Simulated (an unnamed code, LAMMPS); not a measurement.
## Aqueous Ca2+ and TFSI-, 2.1 mol of salt per kg of water at 300 K (112 atoms): cost and accuracy of settings

Aim: see how far forces, energy, pressure and gap of aqueous Ca2+ and TFSI-, 2.1 mol of salt per kg of water at 300 K (112 atoms) move when the settings change, and what each change costs. A setting counts as converged where the r.m.s. difference of forces stays under 1 % of the r.m.s. force.

Program: the unnamed code. Level of theory: Kohn-Sham DFT, PBE+D4, PAW (set soft_2), plane waves. Results are calculated unless marked as measured.

## (1) Set-up

The cell holds 112 atoms: 2 N, 4 S, 35 O, 4 C, 12 F, 54 H and 1 Ca. Its edges and angles: a = 10.786 Å, b = 10.786 Å, c = 10.786 Å, α = 90.0°, β = 90.0°, γ = 90.0°. 27 H2O, 1 Ca2+, 2 TFSI- placed at random, at 1.44 g/cm³; overlaps pushed apart, then 10 ps at 420 K with divalent ions of Li, Roberts, Chakravorty and Merz (J. Chem. Theory Comput. 9, 2733 (2013)); MMFF94 bonds, angles, torsions, charges and radii (Halgren, J. Comput. Chem. 17, 490 (1996)) in harmonic and 12-6 forms; SPC/E water (Berendsen, Grigera and Straatsma, J. Phys. Chem. 91, 6269 (1987)). Snapshot after 20 ps at 300 K and fixed volume.

What the set-up can't give: The network of contacts between molecules at the start is that of the classical potential that made the cell, and needn't be the one that DFT or experiment would give. The density was typed from a rule of thumb and may lie off the real one at this temperature. Only the Γ point is sampled in the main run, in a cell whose shortest periodic width is 11 Å.

## (2) How the cell was made

A classical potential supplies the starting structure, since it reaches far longer times than DFT.

This step: classical MD, divalent ions of Li, Roberts, Chakravorty and Merz (J. Chem. Theory Comput. 9, 2733 (2013)); MMFF94 bonds, angles, torsions, charges and radii (Halgren, J. Comput. Chem. 17, 490 (1996)) in harmonic and 12-6 forms; SPC/E water (Berendsen, Grigera and Straatsma, J. Phys. Chem. 91, 6269 (1987)) (LAMMPS 22 Jul 2025 - Update 4).

File in.lmp:

```
# aqueous Ca2+ and TFSI-, 2.1 mol of salt per kg of water
units real
atom_style full
boundary p p p
bond_style harmonic
angle_style harmonic
dihedral_style opls
improper_style harmonic
special_bonds lj 0 0 0.5 coul 0 0 0.75
read_data data.lmp
neigh_modify delay 0 every 1 check yes one 4000
comm_modify cutoff 12.0
timestep 0.5
thermo_style custom step time temp pe press density
thermo_modify norm yes
# push overlapping molecules apart
pair_style soft 2.6
pair_coeff * * 0.0
variable a equal ramp(1,60)
fix ad all adapt 1 pair soft a * * v_a
velocity all create 420 609741 mom yes dist gaussian
fix lim all nve/limit 0.03
fix lan all langevin 420 420 50 609742 zero yes
thermo 1000
run 3000 post no
unfix ad
pair_style lj/cut/coul/long 9.0
pair_modify mix arithmetic tail yes
pair_coeff 1 1 0.0721 3.5530   # N
pair_coeff 2 2 0.2681 3.4180   # S
pair_coeff 3 3 0.0763 3.0960   # O
pair_coeff 4 4 0.0678 3.3680   # C
pair_coeff 5 5 0.0801 2.5590   # F
pair_coeff 6 6 0.1553 3.1660   # O
# [... 21 lines left out ...]
compute msd all msd com yes
thermo 5000
fix md all nvt temp 300 300 100
run 20000 post no
print "== T300: mean square displacement over the hold $(c_msd[4]:%.2f) A^2"
unfix md
uncompute msd
write_dump all custom T300.dump id type xs ys zs modify sort id
```

The run is started by

```console
lmp -in in.lmp -log none -nocite
```

Numbers of over 12 decimals in the logs are rounded to 6 here.

Log:

```text
LAMMPS (22 Jul 2025 - Update 4)
Reading data file ...
  orthogonal box = (0 0 0) to (10.78633 10.78633 10.78633)
  112 atoms
  orthogonal box = (0 0 0) to (10.78633 10.78633 10.78633)
  82 bonds
  77 angles
  48 dihedrals
WARNING: Bond/angle/dihedral extent > half of periodic box length
   Step          Time           Temp          PotEng         Press         Density
         0   0              420            0.54392657    -5282.5197      1.4380008
      1000   500            434.06117      1.215005       24752.491      1.4380008
      2000   1000           429.21398      1.1756979      26616.392      1.4380008
[... 46 lines left out ...]
WARNING: Bond/angle/dihedral extent > half of periodic box length
   Step          Time           Temp          PotEng         Press         Density
[... 2 lines left out ...]
     25000   24000          349.53356     -3.8570472     -3674.2978      1.4380008
     30000   29000          316.24467     -3.6958354     -3368.9361      1.4380008
     35000   34000          267.35131     -3.8544415     -6412.0846      1.4380008
     37000   36000          250.92239     -3.8942427      472.81529      1.4380008
WARNING: Bond/angle/dihedral extent > half of periodic box length
== T300: mean square displacement over the hold 13.73 A^2
```

The input also reads data.lmp (atoms, bonds and types; not printed here).

## (3) Plane-wave single point

This run is the reference for what follows, at a cutoff of 420 eV.

File input.yaml:

```yaml
crystal:
  lattice:
    - [10.78633, 0.0, 0.0]
    - [0.0, 10.78633, 0.0]
    - [0.0, 0.0, 10.78633]
  atoms:
    - { symbol: "N", position: [0.7586, 0.12477, 0.83571] }
    - { symbol: S, position: [0.72683, 0.01421, 0.9282] }
    - { symbol: O, position: [0.59432, 0.98429, 0.93766] }
    - { symbol: O, position: [0.79574, 0.90257, 0.91436] }
    - { symbol: C, position: [0.78181, 0.08025, 0.07267] }
    - { symbol: F, position: [0.85748, 0.99103, 0.12647] }
    - { symbol: F, position: [0.68626, 0.09182, 0.15913] }
    - { symbol: F, position: [0.84821, 0.19028, 0.06152] }
    - { symbol: S, position: [0.66208, 0.2347, 0.86505] }
    - { symbol: O, position: [0.6997, 0.3554, 0.81571] }
    - { symbol: O, position: [0.61414, 0.24422, 0.98925] }
    - { symbol: C, position: [0.53502, 0.18344, 0.76388] }
    - { symbol: F, position: [0.57034, 0.10009, 0.67414] }
    - { symbol: F, position: [0.476, 0.28374, 0.70284] }
    - { symbol: F, position: [0.44575, 0.13017, 0.83359] }
    - { symbol: "N", position: [0.07676, 0.80624, 0.2069] }
    - { symbol: S, position: [0.14161, 0.93145, 0.25046] }
    - { symbol: O, position: [0.25635, 0.96503, 0.19258] }
    - { symbol: O, position: [0.06399, 0.03838, 0.25877] }
    - { symbol: C, position: [0.18707, 0.88774, 0.40593] }
    - { symbol: F, position: [0.10161, 0.92606, 0.48893] }
    - { symbol: F, position: [0.29985, 0.93024, 0.4482] }
    - { symbol: F, position: [0.19518, 0.76296, 0.42711] }
    - { symbol: S, position: [0.17314, 0.70309, 0.16001] }
    - { symbol: O, position: [0.11824, 0.58303, 0.15183] }
    - { symbol: O, position: [0.297, 0.69655, 0.21353] }
    - { symbol: C, position: [0.19967, 0.75704, 0.00186] }
    - { symbol: F, position: [0.13979, 0.86912, 0.97138] }
    - { symbol: F, position: [0.16252, 0.67118, 0.9173] }
    - { symbol: F, position: [0.32648, 0.77671, 0.97808] }
    - { symbol: O, position: [0.89481, 0.4984, 0.83057] }
    - { symbol: H, position: [0.96593, 0.44039, 0.84368] }
    - { symbol: H, position: [0.81507, 0.45306, 0.84406] }
    - { symbol: O, position: [0.53012, 0.52893, 0.78445] }
    - { symbol: H, position: [0.49456, 0.52932, 0.69884] }
    - { symbol: H, position: [0.60206, 0.47053, 0.78777] }
    - { symbol: O, position: [0.22173, 0.40095, 0.31438] }
    - { symbol: H, position: [0.1797, 0.38454, 0.39537] }
    - { symbol: H, position: [0.17654, 0.46809, 0.26915] }
    - { symbol: O, position: [0.56108, 0.71516, 0.93827] }
    - { symbol: H, position: [0.55585, 0.65666, 0.86654] }
    - { symbol: H, position: [0.57625, 0.80111, 0.907] }
    - { symbol: O, position: [0.37064, 0.28266, 0.08055] }
    - { symbol: H, position: [0.36958, 0.29344, 0.17262] }
    - { symbol: H, position: [0.44864, 0.2393, 0.05541] }
    - { symbol: O, position: [0.45394, 0.46175, 0.26892] }
    - { symbol: H, position: [0.49155, 0.37708, 0.26548] }
    - { symbol: H, position: [0.36203, 0.45437, 0.2785] }
    - { symbol: O, position: [0.51799, 0.23901, 0.28702] }
    - { symbol: H, position: [0.57969, 0.25671, 0.35391] }
    - { symbol: H, position: [0.54026, 0.15961, 0.24465] }
    - { symbol: O, position: [0.93258, 0.60757, 0.61015] }
    - { symbol: H, position: [0.90233, 0.69453, 0.62105] }
    - { symbol: H, position: [0.93472, 0.56504, 0.6925] }
    - { symbol: O, position: [0.38531, 0.57519, 0.57914] }
    - { symbol: H, position: [0.29991, 0.58305, 0.61436] }
    - { symbol: H, position: [0.38358, 0.51767, 0.50645] }
    - { symbol: O, position: [0.55246, 0.69727, 0.37085] }
    - { symbol: H, position: [0.63198, 0.65914, 0.39943] }
    - { symbol: H, position: [0.51012, 0.7379, 0.44263] }
    - { symbol: O, position: [0.09421, 0.41725, 0.53692] }
    - { symbol: H, position: [0.02253, 0.47595, 0.5405] }
    - { symbol: H, position: [0.08359, 0.35154, 0.60146] }
    - { symbol: O, position: [0.4982, 0.80982, 0.59723] }
    - { symbol: H, position: [0.43546, 0.87802, 0.60008] }
    - { symbol: H, position: [0.45477, 0.72795, 0.59474] }
    - { symbol: O, position: [0.68824, 0.30151, 0.46384] }
    - { symbol: H, position: [0.76722, 0.25306, 0.46079] }
    - { symbol: H, position: [0.70609, 0.39082, 0.44651] }
    - { symbol: O, position: [0.03868, 0.07682, 0.88985] }
    - { symbol: H, position: [0.06977, 0.13501, 0.95499] }
    - { symbol: H, position: [0.06808, 0.99092, 0.90858] }
    - { symbol: O, position: [0.05785, 0.2039, 0.68248] }
    - { symbol: H, position: [0.05923, 0.16449, 0.76638] }
    - { symbol: H, position: [0.10536, 0.15121, 0.6228] }
    - { symbol: O, position: [0.93442, 0.7119, 0.99669] }
    - { symbol: H, position: [0.88715, 0.78445, 0.96356] }
    - { symbol: H, position: [0.93058, 0.6421, 0.93579] }
    [... 28 atom lines left out ...]
    - { symbol: H, position: [0.85147, 0.96308, 0.3851] }
    - { symbol: H, position: [0.82802, 0.84952, 0.48244] }
    - { symbol: O, position: [0.67737, 0.4784, 0.09902] }
    - { symbol: H, position: [0.66548, 0.3909, 0.07078] }
    - { symbol: H, position: [0.76286, 0.48841, 0.13348] }
    - { symbol: Ca, position: [0.52835, 0.65191, 0.1539] }
kpoints:
  mp_grid: { grid: [1, 1, 1] }
hamiltonian:
  xc: pbe
  dispersion: d4
scf:
  occupations: { method: fixed }
output:
  forces: true
  stress: true
  populations: true
  dos:
    method: { smearing: { sigma: 0.15 } }
    de: 0.1
    projected: { site_lists: { C: [C], Ca: [Ca], F: [F], H: [H], "N": ["N"] } }
  eigenvalues: true
  write_density: true
  write_potential: true
  volumetric_format: npy
  elf: true
```

The run is started by

```console
dft run input.yaml --threads 8 --pin off --max-ram 15872MiB --backend cpu --events-out ev --progress --plain --runs-dir out
```

Log:

```text
Engine: dft, aarch64-unknown-linux-gnu
Pseudopotentials: kind: paw
Pseudopotential: N, paw, valence charge 5, recommended cutoff 420 eV (normal), N.paw
Pseudopotential: S, paw, valence charge 6, recommended cutoff 420 eV (normal), S.paw
Pseudopotential: O, paw, valence charge 6, recommended cutoff 420 eV (normal), O.paw
Pseudopotential: C, paw, valence charge 4, recommended cutoff 420 eV (normal), C.paw
Pseudopotential: F, paw, valence charge 7, recommended cutoff 420 eV (normal), F.paw
Pseudopotential: H, paw, valence charge 1, recommended cutoff 420 eV (normal), H.paw
Pseudopotential: Ca, paw, valence charge 10, recommended cutoff 420 eV (normal), Ca.paw
[... 5 lines on functional and potentials left out ...]
Crystal: 112 atoms, lattice volume = 1254.935 Å³
Basis set: ecut = 420 eV, 24405 PW (Γ), exchange–correlation on 150×150×150 points (8 copies of the dense FFT grid, shifted against one another)
Bands: 316, of which v1, the nominal top of the filled ones, is band 204 counted from 1 (203 counted from 0)
Symmetry: 1 space group operations
Space group: P1 (ITA 1), of the structure as read, at distance tolerance 1.1e-4 Å
k-points: 1
[... 15 lines on functional and potentials left out ...]
Initial density: superposition of atomic densities (neutral atoms: chi_scale 0, normalization atom), corrected by the library's trained network
Initial wavefunctions: pseudopotential atomic-orbital guess
Functional: x = pbe(κ = 0.804, μ = 0.219515), c = pbe(β = 0.066725)
SCF iter   1: F=—  HF=-37615.009833 eV  |F-HF|=—  |Δ(HF+E_count)|=         —  Δρ=5.24e-3  dr2=4.37e-1  ethr=1.77e-3  ⟨swp⟩=5.0  Hψ=1278  notcnv=0  defer=109
preconditioner: auto → Resta (q_TF=auto, 2.262 Å⁻¹)  ε∞=2.4  [insulator: Δε(μ)=4.537 eV  Ē_g=17.607 eV  n_scr=250 (ndim 8)  ℏωp=20.9 eV  f_vac=0.292  ε∞_Penn≈2.4]
SCF iter   2: F=—  HF=-37614.866080 eV  |F-HF|=—  |Δ(HF+E_count)|=   1.44e-1  Δρ=2.74e-3  dr2=8.56e-2  ethr=1.07e-4  ⟨swp⟩=3.0  Hψ=522  notcnv=0  defer=110
SCF iter   3: F=—  HF=-37614.847010 eV  |F-HF|=—  |Δ(HF+E_count)|=   1.91e-2  Δρ=1.19e-3  dr2=2.51e-2  ethr=2.10e-5  ⟨swp⟩=2.0  Hψ=376  notcnv=0  defer=110
SCF iter   4: F=—  HF=-37614.840270 eV  |F-HF|=—  |Δ(HF+E_count)|=   6.74e-3  Δρ=4.41e-4  dr2=2.99e-3  ethr=6.16e-6  ⟨swp⟩=3.0  Hψ=377  notcnv=0  defer=110
SCF iter   5: F=—  HF=-37614.839774 eV  |F-HF|=—  |Δ(HF+E_count)|=   4.96e-4  Δρ=2.58e-4  dr2=8.34e-4  ethr=7.33e-7  ⟨swp⟩=3.0  Hψ=405  notcnv=0  defer=110
SCF iter   6: F=—  HF=-37614.839620 eV  |F-HF|=—  |Δ(HF+E_count)|=   1.54e-4  Δρ=7.88e-5  dr2=8.63e-5  ethr=2.04e-7  ⟨swp⟩=2.0  Hψ=390  notcnv=0  defer=109
SCF iter   7: F=—  HF=-37614.837474 eV  |F-HF|=—  |Δ(HF+E_count)|=   2.15e-3  Δρ=3.46e-5  dr2=1.31e-5  ethr=2.11e-8  ⟨swp⟩=2.0  Hψ=502  notcnv=0  defer=104
SCF iter   8: F=—  HF=-37614.837472 eV  |F-HF|=—  |Δ(HF+E_count)|=   1.49e-6  Δρ=1.20e-5  dr2=1.88e-6  ethr=3.21e-9  ⟨swp⟩=2.0  Hψ=402  notcnv=0  defer=105
SCF iter   9: F=—  HF=-37614.837472 eV  |F-HF|=—  |Δ(HF+E_count)|=   8.03e-8  Δρ=6.53e-6  dr2=5.37e-7  ethr=4.60e-10  ⟨swp⟩=2.0  Hψ=401  notcnv=0  defer=105
SCF iter  10: F=-37614.837472 eV  HF=-37614.837472 eV  |F-HF|=2.45e-8  |Δ(HF+E_count)|=   1.27e-7  Δρ=1.61e-6  dr2=4.17e-8  ethr=2.45e-11  ⟨swp⟩=21.0  Hψ=3325  notcnv=0
SCF 1 converged in 10 iterations: F = -37614.837472 eV  dr2 = 4.17e-8
  greatest PAW one-centre occupation: 0.995 electrons in one spin orbital (limit 2), on the Ca atom at site 111 (counted from 0), in its partial waves of l = 0
WARN: The input density's exchange-correlation potential varies sharply where the density is thin. Do not read a vacuum level from v_tot or v_xc, or from such a field of the output density. On a cell that repeats whose density bears no net charge and no dipole along the vacuum's axis use v_es (v_loc + v_h of the components); [...]
SCF converged after 10 iterations
Free energy (F): -37614.837472 eV
Harris-Foulkes:  -37614.837472 eV  (|F-HF|=2.45e-8)
Internal energy: -37614.837472 eV  (E = F + TS)
E sigma→0 (E₀):  -37614.837472 eV
Fermi energy:    -0.734010 eV
--- Per-component energies (eV) ---
  E_band       = -3958.715442
  E_kinetic    = 10695.264276
  E_local      = -41581.211823  (includes V_loc(G=0)·N_el)
  E_nonlocal   = 3016.670618
  E_hartree    = 16086.849529
  E_xc         = -4830.564006
  E_vxc        = -6017.964607  (∫ρ·V_xc dr)
  E_paw        = -11892.963966  (= ΣΔE_a)
  E_vpaw       = -2245.221654  (= ΣTr[D̂ρ^β])
  E_aug_tail   = 0.048988  (compensation charges beyond the density's cutoff)
  E_ewald      = -9103.409158
  E_disp       = -5.521929  (pairwise vdW)
  E_smearing   = -0.000000  (= −TS)
  E_closure    = 0.000000  (closes the sum)
  Σ components = -37614.837472   (vs F -37614.837472, Δ=0.00e0)
--- Forces (eV/Å), atoms counted from 1 ---
  atom   1  N     -0.17519663     0.44817189     0.26026615
  atom   2  S     -1.74306168     0.04510760    -0.33083834
  atom   3  O      0.40591001     0.55534549     0.08802709
  atom   4  O      1.74318186    -0.66533510    -1.06928034
  atom   5  C      0.99981663    -0.75014765     4.03670948
  atom   6  F     -0.56438590     1.52363774    -0.93559840
  atom   7  F      1.33528165     0.25469584    -1.26126142
  atom   8  F     -1.06302660    -1.59195456     0.24832760
  atom   9  S      0.74942353     0.94493397    -1.94018887
  atom  10  O      0.41497964    -1.19993099    -0.32871709
  atom  11  O     -0.63204538    -0.19674689     0.95030016
  atom  12  C     -2.82362947     0.13718369    -2.22733111
  atom  13  F     -0.21265567     1.12784514     1.08880775
  atom  14  F      1.24768196    -1.44425782     0.90537908
[...]
atom 111  H     -0.95004524    -0.50390631    -0.44076633
  atom 112  Ca     0.53577407    -0.29618864     0.04312261
  max |Σ_I F_I| component: 1.64e-4 eV/Å
--- Stress (GPa, compression-positive) ---
       -0.622921       0.240162       0.455673
        0.240161      -2.384358      -0.038737
        0.455673      -0.038737       0.313681
  P = ⅓ Tr σ = -0.8979 GPa (-8.979 kbar)
--- Band table (eV) ---
  k-point 0: bands = ["-38.2539", "-28.2093", "-27.8229", "-27.7948", [... 300 levels ...], "11.0782", "11.1296", "11.1703", "11.2075", "11.2587", "11.3384", "11.4144", "11.4534", "11.4929", "11.5419", "11.5790", "11.6511"]
--- Löwdin populations: 112 sites ---
  site symbol       q [e]
     0      N      5.7955
     1      S      3.7921
     2      O      6.7154
[...]
111     Ca      8.2743
  spilling = 0.013017 (of n_electrons = 408.000000)
```

It took 11 s on 8 threads of Arm Neoverse V2, shared host; peak memory 1.6 GiB.

The program notes that the exchange-correlation potential is rough where the density is thin.

Numbers from this run:

```yaml
free_energy: -37614.8375 eV
free_energy_per_atom: -335.8468 eV/atom
scf_cycles: 10
pressure: -0.8979 GPa
r_m_s_force_component: 0.8082 eV/Å
longest_force: 4.226 eV/Å
fermi_energy: -0.734 eV
spacing_of_highest_filled_and_lowest_empty_level: 4.235 eV
spilling_of_the_projection: 0.01302
```

The r.m.s. force component of 0.81 eV/Å and the pressure of -0.90 GPa set the scale for the differences below.

(Part 1 of 4 ends here.)

[Logs are printed without paths, hosts, clocks, repeated set-up lines and the standing remarks that a program may print on its own settings, such as how far it seeks lower states.]

[Hosts, paths, dates, database ids (printed as entryN), source tags and the programs' standing remarks are cut or masked in the printed files.]

[The MMFF94 radii named for the starting cell were scaled by 0.96; in molecules described by MMFF94, hydrogen bound to N, O or S took a small fixed 12-6 site in their place.]
